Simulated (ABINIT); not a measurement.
# Quasiparticle gap of CsI (Pm-3m) in ABINIT, part 2 of 2

Aim: the G0W0 gap of CsI (Pm-3m) on LDA, step by step.

ABINIT 10.8.3; LDA and many-body steps on it, plane waves. Known limits of the many-body steps: not at the basis limit; no spin-orbit coupling; coarse k mesh.

So far. Step 2 (Ground state): The gap is indirect, with the least direct gap 0.09 eV higher. Step 3 (Bands along the symmetry lines): The gap is 3.524 eV, as in the run before at this level.

## Step 4: Empty states on the mesh, 2×2×2 mesh, 51 bands

Level of this step: DFT, LDA, plane waves, norm-conserving pseudopotentials (ABINIT).

The sums over transitions need many empty states on a uniform mesh; this step solves for them.

run.abi reads:

```
acell 3*1.0 Angstrom
rprim 
  4.566700000000 0.000000000000 0.000000000000
  0.000000000000 4.566700000000 0.000000000000
  0.000000000000 0.000000000000 4.566700000000
ntypat 2
znucl 55 53
natom 2
typat 1 2
xred 
  0.000000000000 0.000000000000 0.000000000000
  0.500000000000 0.500000000000 0.500000000000
pp_dirpath "pseudos"
pseudos "Cs.upf, I.upf"
ecut 31
ngkpt 2 2 2
nshiftk 1
shiftk 0 0 0
kptopt 1
chksymbreak 0
iscf -2
irdden 1
istwfk *1
nband 51
nbdbuf 4
tolwfr 1e-09
nstep 60
prtvol 0
indata_prefix "in"
outdata_prefix "out"
tmpdata_prefix "tmp"
```

Started as:

```bash
> OMP_NUM_THREADS=1 mpirun -n 4 abinit run.abi > log
```

Numbers of over 12 decimals in the logs are rounded to 6 here.

What it wrote:

```text
.Version 10.8.3 of ABINIT. v10.8.2 released Aug 2026.

 Symmetries : space group Pm -3 m (#221); Bravais cP (primitive cubic)
[... echo of the input left out ...]
== DATASET  1 ==================================================================
-   mpi_nproc: 4, omp_nthreads: 1 (-1 if OMP is not activated)

--- !DatasetInfo
iteration_state: {dtset: 1, }
dimensions: {natom: 2, nkpt: 4, mband: 51, nsppol: 1, nspinor: 1, nspden: 1, mpw: 5400, }
cutoff_energies: {ecut:  31.0, pawecutdg:  -1.0, }
electrons: {nelect:   1.60000000E+01, charge:   0.00000000E+00, occopt:   1.00000000E+00, tsmear:   1.00000000E-02, }

 Real(R)+Recip(G) space primitive vectors, cartesian coordinates (Bohr,Bohr^-1):
 R(1)=  8.6298123  0.0000000  0.0000000  G(1)=  0.1158774  0.0000000  0.0000000
 R(2)=  0.0000000  8.6298123  0.0000000  G(2)=  0.0000000  0.1158774  0.0000000
 R(3)=  0.0000000  0.0000000  8.6298123  G(3)=  0.0000000  0.0000000  0.1158774
 Unit cell volume ucvol=  6.4269371E+02 bohr^3
 Angles (23,13,12)=  9.00000000E+01  9.00000000E+01  9.00000000E+01 degrees

 getcut: wavevector=  0.0000  0.0000  0.0000  ngfft=  45  45  45
         ecut(hartree)=     31.000   => boxcut(ratio)=   2.03425

--- Pseudopotential description ------------------------------------------------
- Cs Generated using ONCVPSP code by D. R. Hamann
- 55.00000   9.00000  201201                  znucl, zion, pspdat
12 -1012 3 -1 2328                            pspcod,pspxc,lmax,lloc,mmax
     nproj     2     2     2     2
  pspatm : epsatm=   21.68725381
         --- l  ekb(1:nproj) -->
             0    6.247599    0.778427
             1    6.343167    0.797067
             2    3.778962    0.917083
[...]
pspatm: atomic psp has been read  and splines computed

- I Generated using ONCVPSP code by D. R. Hamann
- 53.00000   7.00000  180309                  znucl, zion, pspdat
12 -1012 2 -1 1182                            pspcod,pspxc,lmax,lloc,mmax
     nproj     2     2     2     0
  pspatm : epsatm=   17.18700033
         --- l  ekb(1:nproj) -->
[...]
pspatm: atomic psp has been read  and splines computed

--------------------------------------------------------------------------------

================================================================================
 prteigrs : about to open file out_EIG
 Non-SCF case, kpt    1 (  0.00000  0.00000  0.00000), residuals and eigenvalues=
  4.69E-10  3.97E-10  2.30E-10  3.66E-10  8.34E-10  2.65E-10  5.00E-10  9.07E-10
  5.22E-10  3.93E-10  7.03E-10  3.08E-10  6.04E-10  6.63E-10  1.97E-10  5.02E-10
  2.27E-10  5.99E-10  8.01E-10  3.80E-10  3.85E-10  7.99E-10  4.52E-10  3.18E-10
[...]
-7.0512E-01 -3.5072E-01 -2.1357E-01 -2.1357E-01 -2.1357E-01  4.1655E-02
  4.1655E-02  4.1655E-02  1.7439E-01  1.9144E-01  1.9144E-01  3.2851E-01
  3.2851E-01  3.2851E-01  4.1929E-01  4.1929E-01  4.5970E-01  4.5970E-01
[...]
9.1169E-01  9.1169E-01  9.1169E-01  9.5846E-01  9.5846E-01  9.6411E-01
  9.9023E-01  9.9023E-01  9.9023E-01  1.0627E+00  1.0627E+00  1.0627E+00
[...]
prteigrs : prtvol=0 or 1, do not print more k-points.

--- !ResultsGS
iteration_state: {dtset: 1, }
comment   : Summary of ground state results
lattice_vectors:
- [  8.6298123,   0.0000000,   0.0000000, ]
- [  0.0000000,   8.6298123,   0.0000000, ]
- [  0.0000000,   0.0000000,   8.6298123, ]
lattice_lengths: [   8.62981,    8.62981,    8.62981, ]
lattice_angles: [ 90.000,  90.000,  90.000, ] # degrees, (23, 13, 12)
lattice_volume:   6.4269371E+02
convergence: {deltae:  0.000E+00, res2:  0.000E+00, residm:  9.982E-10, diffor:  0.000E+00, }
etotal    :  -3.65679244E+01
entropy   :   0.00000000E+00
fermie    :   4.48929703E-02
cartesian_stress_tensor: null
pressure_GPa: null
xred      :
- [  0.0000E+00,   0.0000E+00,   0.0000E+00, Cs]
- [  5.0000E-01,   5.0000E-01,   5.0000E-01,  I]
cartesian_forces: null
force_length_stats: {min: null, max: null, mean: null, }

 Integrated electronic density in atomic spheres:
 ------------------------------------------------
 Atom  Sphere_radius  Integrated_density
[...]
================================================================================

 ----iterations are completed or convergence reached----

 Mean square residual over all n,k,spin=   53.004E-11; max=  99.825E-11
 reduced coordinates (array xred) for    2 atoms
[...]
0.500000000000      0.500000000000      0.500000000000

 cartesian coordinates (angstrom) at end:
    1      0.000000     0.000000     0.000000
    2      2.283350     2.283350     2.283350
 length scales=  1.889726125908  1.889726125908  1.889726125908 bohr
              =  1.000000000000  1.000000000000  1.000000000000 angstroms
 prteigrs : about to open file out_EIG
 Eigenvalues (hartree) for nkpt=   4  k points:
 kpt#   1, nband= 51, wtk=  0.12500, kpt=  0.0000  0.0000  0.0000 (reduced coord)
[...]
0.70084    0.79217    0.79217    0.80767    0.91169    0.91169    0.91169    0.95846
   0.95846    0.96411    0.99023    0.99023    0.99023    1.06269    1.06269    1.06269
   1.15075    1.15078    1.15244
 prteigrs : prtvol=0 or 1, do not print more k-points.

== END DATASET(S) ==============================================================
================================================================================

 -outvars: echo values of variables after computation  --------
            nband          51
             nkpt           4
          spgroup         221
 [... the other variables as echoed above ...]

 Calculation completed.
```

Elapsed: 8.6 s, on 4 MPI ranks of Arm Neoverse V2, shared host; peak memory 0.29 GiB; 34 s of CPU time.

This step gave:

```yaml
gap: 3.524 eV
k_of_the_valence_top: 0.5, 0.5, 0
k_of_the_conduction_bottom: 0, 0, 0
least_direct_gap: 3.612 eV
k_points_computed: 4
lowest_point_of_the_top_converged_band_above_the_valence_top: 25.04 eV
```

On this mesh the gap is 3.524 eV.

## Step 5: Screening, 2×2×2 mesh, 47 bands, screening to 87.1 eV

The RPA dielectric matrix is built and inverted for each q.

This step: RPA screening on LDA, plane waves, norm-conserving pseudopotentials.

run.abi: that of step 4 with these lines changed.

```diff
@@ -20,10 +20,11 @@
 chksymbreak 0
-iscf -2
-irdden 1
 istwfk *1
-nband 51
-nbdbuf 4
-tolwfr 1e-09
-nstep 60
-prtvol 0
+occopt 1
+irdwfk 1
+optdriver 3
+nband 47
+ecuteps 3.2
+inclvkb 2
+awtr 1
+symchi 1
 indata_prefix "in"
```

What it wrote:

```text
.Version 10.8.3 of ABINIT. v10.8.2 released Aug 2026.

 Symmetries : space group Pm -3 m (#221); Bravais cP (primitive cubic)
[... echo of the input left out ...]
== DATASET  1 ==================================================================
-   mpi_nproc: 4, omp_nthreads: 1 (-1 if OMP is not activated)

--- !DatasetInfo
iteration_state: {dtset: 1, }
dimensions: {natom: 2, nkpt: 4, mband: 47, nsppol: 1, nspinor: 1, nspden: 1, mpw: 5400, }
cutoff_energies: {ecut:  31.0, pawecutdg:  -1.0, }
electrons: {nelect:   1.60000000E+01, charge:   0.00000000E+00, occopt:   1.00000000E+00, tsmear:   1.00000000E-02, }

 SCREENING: Calculation of the susceptibility and dielectric matrices

 Based on a program developped by R.W. Godby, V. Olevano, G. Onida, and L. Reining.
 Incorporated in ABINIT by V. Olevano, G.-M. Rignanese, and M. Torrent.
.Using double precision arithmetic ; gwpc =  8

[... cell and pseudopotentials left out ...]
--------------------------------------------------------------------------------

 ==== K-mesh for the wavefunctions ====
 Number of points in the irreducible wedge :     4
[... list of points left out ...]
 Together with 48 symmetry operations and time-reversal symmetry
 yields     8 points in the full Brillouin Zone.

 ==== Q-mesh for the screening function ====
 Number of points in the irreducible wedge :     4
[... list of points left out ...]
 Together with 48 symmetry operations and time-reversal symmetry
 yields     8 points in the full Brillouin Zone.

 setmesh: FFT mesh size selected  =    30x   30x   30
          total number of points  =        27000

 vcoul_init : cutoff-mode = AUXILIARY_FUNCTION
 q-points for optical limit:   1
     1)      0.000010    0.000020    0.000030

- screening: taking advantage of time-reversal symmetry
- Maximum band index for partially occupied states nbvw = 8
- Remaining bands to be divided among processors   nbcw = 39
- Number of bands treated by each node ~9

 Number of electrons calculated from density =   16.0000; Expected =   16.0000
 average of density, n =  0.024895
 r_s =    2.1245
 omega_plasma =   15.2200 [eV]

 calculating chi0 at frequencies [eV] :
  1    0.000000E+00    0.000000E+00
  2    0.000000E+00    1.521996E+01

--------------------------------------------------------------------------------
  q-point number  1        q = ( 0.000000, 0.000000, 0.000000) [r.l.u.]
--------------------------------------------------------------------------------
[... chi0 elements left out ...]
 For q-point:  0.000010 0.000020 0.000030
  dielectric constant =   4.3819
  dielectric constant without local fields =   5.2041

  Average fulfillment of the sum rule on Im[epsilon] for q-point    1 :     64.43  [%]
[... wings left out ...]
  q-point number  2        q = ( 0.500000, 0.000000, 0.000000) [r.l.u.]
--------------------------------------------------------------------------------
[... chi0 elements left out ...]
  Average fulfillment of the sum rule on Im[epsilon] for q-point    2 :     80.86  [%]

 [... 2 further q-points ...]
```

Wall time 3.5 s (4 MPI ranks); peak memory 0.54 GiB.

This step gave:

| Property | Result |
| --- | --- |
| ε∞ with local fields, on this mesh, along the program's q direction | 4.382 |
| the same without local fields | 5.204 |
| plasma frequency | 15.22 eV |
| plane waves in the screening matrix | 179 |

Local fields lower ε∞ by 16 %. On a Γ-centred mesh this coarse the value itself is usually too large, while a short band sum pulls it down.

## Step 6: Self-energy, 2×2×2 mesh, 47 bands, screening to 87.1 eV

The self-energy is evaluated for the states that the input lists, and the levels follow from it, in one-shot runs by the linearised quasiparticle equation.

This step: G0W0 on LDA, plane waves, norm-conserving pseudopotentials.

run.abi: that of step 5 with these lines changed.

```diff
@@ -23,8 +23,17 @@
 irdwfk 1
-optdriver 3
+optdriver 4
 nband 47
+gwcalctyp 0
+ecutsigx 31
+symsigma 1
+nkptgw 2
+kptgw 
+  0.5000000000 0.5000000000 0.0000000000
+  0.0000000000 0.0000000000 0.0000000000
+bdgw 
+  6 10
+  6 11
 ecuteps 3.2
-inclvkb 2
-awtr 1
-symchi 1
+irdscr 1
+ppmodel 1
 indata_prefix "in"
```

What it wrote:

```text
.Version 10.8.3 of ABINIT. v10.8.2 released Aug 2026.

 Symmetries : space group Pm -3 m (#221); Bravais cP (primitive cubic)
[... echo of the input left out ...]
== DATASET  1 ==================================================================
-   mpi_nproc: 4, omp_nthreads: 1 (-1 if OMP is not activated)

--- !DatasetInfo
iteration_state: {dtset: 1, }
dimensions: {natom: 2, nkpt: 4, mband: 47, nsppol: 1, nspinor: 1, nspden: 1, mpw: 5400, }
cutoff_energies: {ecut:  31.0, pawecutdg:  -1.0, }
electrons: {nelect:   1.60000000E+01, charge:   0.00000000E+00, occopt:   1.00000000E+00, tsmear:   1.00000000E-02, }

 SIGMA: Calculation of the GW corrections

 Based on a program developped by R.W. Godby, V. Olevano, G. Onida, and L. Reining.
 Incorporated in ABINIT by V. Olevano, G.-M. Rignanese, and M. Torrent.
.Using double precision arithmetic ; gwpc =  8

[... cell and pseudopotentials left out ...]
--------------------------------------------------------------------------------

 ==== K-mesh for the wavefunctions ====
 Number of points in the irreducible wedge :     4
[... list of points left out ...]
 Together with 48 symmetry operations and time-reversal symmetry
 yields     8 points in the full Brillouin Zone.

 ==== Q-mesh for screening function ====
 Number of points in the irreducible wedge :     4
[... list of points left out ...]
 Together with 48 symmetry operations and time-reversal symmetry
 yields     8 points in the full Brillouin Zone.

 vcoul_init : cutoff-mode = AUXILIARY_FUNCTION
 q-points for optical limit:   1
     1)      0.000010    0.000020    0.000030
 setmesh: FFT mesh size selected  =    45x   45x   45
          total number of points  =        91125

 Number of electrons calculated from density =   16.0000; Expected =   16.0000
 average of density, n =  0.024895
 r_s =    2.1245
 omega_plasma =   15.2200 [eV]

 === KS Band Gaps ===
  >>>> For spin  1
   Minimum direct gap =   3.6119 [eV], located at k-point      :   0.0000  0.0000  0.0000
   Fundamental gap    =   3.5238 [eV], Top of valence bands at :   0.5000  0.5000  0.0000
                                       Bottom of conduction at :   0.0000  0.0000  0.0000
 SIGMA fundamental parameters:
 PLASMON POLE MODEL  1
 number of plane-waves for SigmaX                 5257
 number of plane-waves for SigmaC and W            179
 number of plane-waves for wavefunctions          5257
 number of bands                                    47
 number of independent spin polarizations            1
 number of spinorial components                      1
 number of k-points in IBZ                           4
 number of q-points in IBZ                           4
 number of symmetry operations                      48
 number of k-points in BZ                            8
 number of q-points in BZ                            8
 number of frequencies for dSigma/dE                 9
 frequency step for dSigma/dE [eV]                0.25
 number of omega for Sigma on real axis              0
 max omega for Sigma on real axis  [eV]           0.00
 zcut for avoiding poles [eV]                     0.10

 EPSILON^-1 parameters (SCR file):
 dimension of the eps^-1 matrix on file            179
 dimension of the eps^-1 matrix used               179
 number of plane-waves for wavefunctions          5257
 number of bands                                    47
 number of q-points in IBZ                           4
 number of frequencies                               2
 number of real frequencies                          1
 number of imag frequencies                          1

 matrix elements of self-energy operator (all in [eV])

 Perturbative Calculation

--- !SelfEnergy_ee
iteration_state: {dtset: 1, }
kpoint     : [   0.500,    0.500,    0.000, ]
spin       : 1
KS_gap     :    4.002
QP_gap     :    5.680
Delta_QP_KS:    1.678
data: !SigmaeeData |
     Band     E0 <VxcDFT>   SigX SigC(E0)      Z dSigC/dE  Sig(E)    E-E0       E
        6   0.350 -10.663 -13.698   2.207   0.801  -0.248 -11.327  -0.663  -0.313
        7   0.350 -10.663 -13.698   2.207   0.801  -0.248 -11.327  -0.663  -0.313
        8   1.222 -11.107 -14.121   2.295   0.804  -0.244 -11.685  -0.578   0.644
        9   5.224  -7.252  -2.994  -2.938   0.834  -0.199  -6.151   1.100   6.324
       10   5.954  -7.778  -3.378  -2.923   0.834  -0.200  -6.547   1.231   7.186

--- !SelfEnergy_ee
iteration_state: {dtset: 1, }
kpoint     : [   0.000,    0.000,    0.000, ]
spin       : 1
KS_gap     :    3.612
QP_gap     :    5.353
Delta_QP_KS:    1.742
data: !SigmaeeData |
     Band     E0 <VxcDFT>   SigX SigC(E0)      Z dSigC/dE  Sig(E)    E-E0       E
        6   1.133 -11.097 -14.092   2.268   0.804  -0.243 -11.681  -0.584   0.550
        7   1.133 -11.097 -14.092   2.268   0.804  -0.243 -11.681  -0.584   0.550
        8   1.133 -11.097 -14.092   2.268   0.804  -0.243 -11.681  -0.584   0.550
        9   4.745  -7.332  -2.931  -3.019   0.837  -0.194  -6.175   1.158   5.903
       10   5.209  -7.250  -3.012  -2.922   0.833  -0.201  -6.154   1.095   6.305
       11   5.209  -7.250  -3.012  -2.922   0.833  -0.201  -6.154   1.095   6.305

== END DATASET(S) ==============================================================
================================================================================

 -outvars: echo values of variables after computation  --------
           etotal      0.0000000000E+00
            nband          47
             nkpt           4
          spgroup         221
 [... the other variables as echoed above ...]

 Calculation completed.
```

Elapsed: 3.5 s, on 4 MPI ranks; peak memory 0.57 GiB.

Numbers from this step:

| Quantity | Value |
| --- | --- |
| G0W0 gap on the points computed | 5.259 eV |
| starting gap on the mesh | 3.524 eV |
| k of the valence top | 0.5, 0.5, 0 |
| k of the conduction bottom | 0, 0, 0 |
| Z at the valence top | 0.804 |
| Z at the conduction bottom | 0.837 |
| least direct G0W0 gap on the computed points | 5.353 eV |

The gap on the mesh goes from 3.52 eV to 5.26 eV, a correction of +1.74 eV.

Limits: finite bands, cutoff and mesh; no spin-orbit coupling; coarse k mesh. v1 is the top filled band, c1 the lowest empty one. Levels before and after the correction, in eV, zero at the valence-band top of each column:

```csv
,conduction bottom,valence top
Kohn-Sham,3.52,0.00
G0W0,5.26,0.00
```

```
                       level  energy (eV)
Kohn-Sham  (0.5 0.5 0) v3-v2       -0.872
Kohn-Sham     (0.5 0.5 0) v1        0.000
Kohn-Sham     (0.5 0.5 0) c1        4.002
Kohn-Sham     (0.5 0.5 0) c2        4.733
Kohn-Sham            Γ v3-v1       -0.088
Kohn-Sham               Γ c1        3.524
Kohn-Sham            Γ c2-c3        3.988
     G0W0  (0.5 0.5 0) v3-v2       -0.957
     G0W0     (0.5 0.5 0) v1        0.000
     G0W0     (0.5 0.5 0) c1        5.680
     G0W0     (0.5 0.5 0) c2        6.542
     G0W0            Γ v3-v1       -0.094
     G0W0               Γ c1        5.259
     G0W0            Γ c2-c3        5.661
```

## Step 7: Where the time went

Times are wall times on 4 MPI ranks of Arm Neoverse V2, shared host, good to a factor of about two.

| step | time | share | memory (GiB) |
| --- | --- | --- | --- |
| ground state | 8.3 s | 18 % | 0.32 |
| bands along the symmetry lines | 21 s | 47 % | 0.33 |
| empty states on the mesh | 8.6 s | 19 % | 0.29 |
| screening | 3.5 s | 8 % | 0.54 |
| self-energy | 3.5 s | 8 % | 0.57 |

## Step 8: Outcome

- LDA gap: 3.52 eV, indirect
- G0W0 gap on the mesh: 5.26 eV
- GW settings: 2×2×2 mesh, 47 bands, screening to 87.1 eV, Godby-Needs plasmon pole
- known limits: not at the basis limit; no spin-orbit coupling; coarse k mesh

**Reading.** G0W0 moves the gap on the mesh from 3.52 eV to 5.26 eV (+1.74 eV), with Z of 0.80 and 0.84 at the edges. Local fields lower the RPA ε∞ on this mesh from 5.20 to 4.38; a Γ-centred mesh this coarse tends to raise both, most where the direct gap is narrow, while a short band sum lowers them. Only 2 of the mesh's irreducible points were corrected, so a valley elsewhere could overtake. The dearest step here is «bands along the symmetry lines». Bands and cutoff are finite, so the gap is not at the basis limit. The miss can reach some tenths of an eV and take either sign; the mesh is an error of its own. In the G0W0 run levels were corrected at 2 k points alone, so a gap called «on the mesh» is the least over those, and an edge elsewhere would be missed. The 2×2×2 mesh is coarse for this cell, which bears on the long-range parts of exchange and screening. The many-body steps are scalar-relativistic: spin-orbit coupling is not in them.

[Paths, hosts, dates, memory and timing lines, banners, echoed tables and standing remarks are left out of the program output.]

[Logs are printed without paths, hosts, clocks, repeated set-up lines and the standing remarks that a program may print on its own settings, such as how far it seeks lower states.]

[Runs of the session that timed out or met a known fault of the program may be left out.]

[Hosts, paths, dates, database ids (printed as entryN), source tags and the programs' standing remarks are cut or masked in the printed files.]

[G0W0 gaps are taken among the corrected bands and points alone; a level outside them can change the order at an edge.]

[Where the unnamed code stands beside ABINIT at settings called matched, ABINIT's density can come from a denser mesh and the files from another edition; pairs whose starting gaps differed by over 0.03 eV were left out, so agreement reads better than it is.]
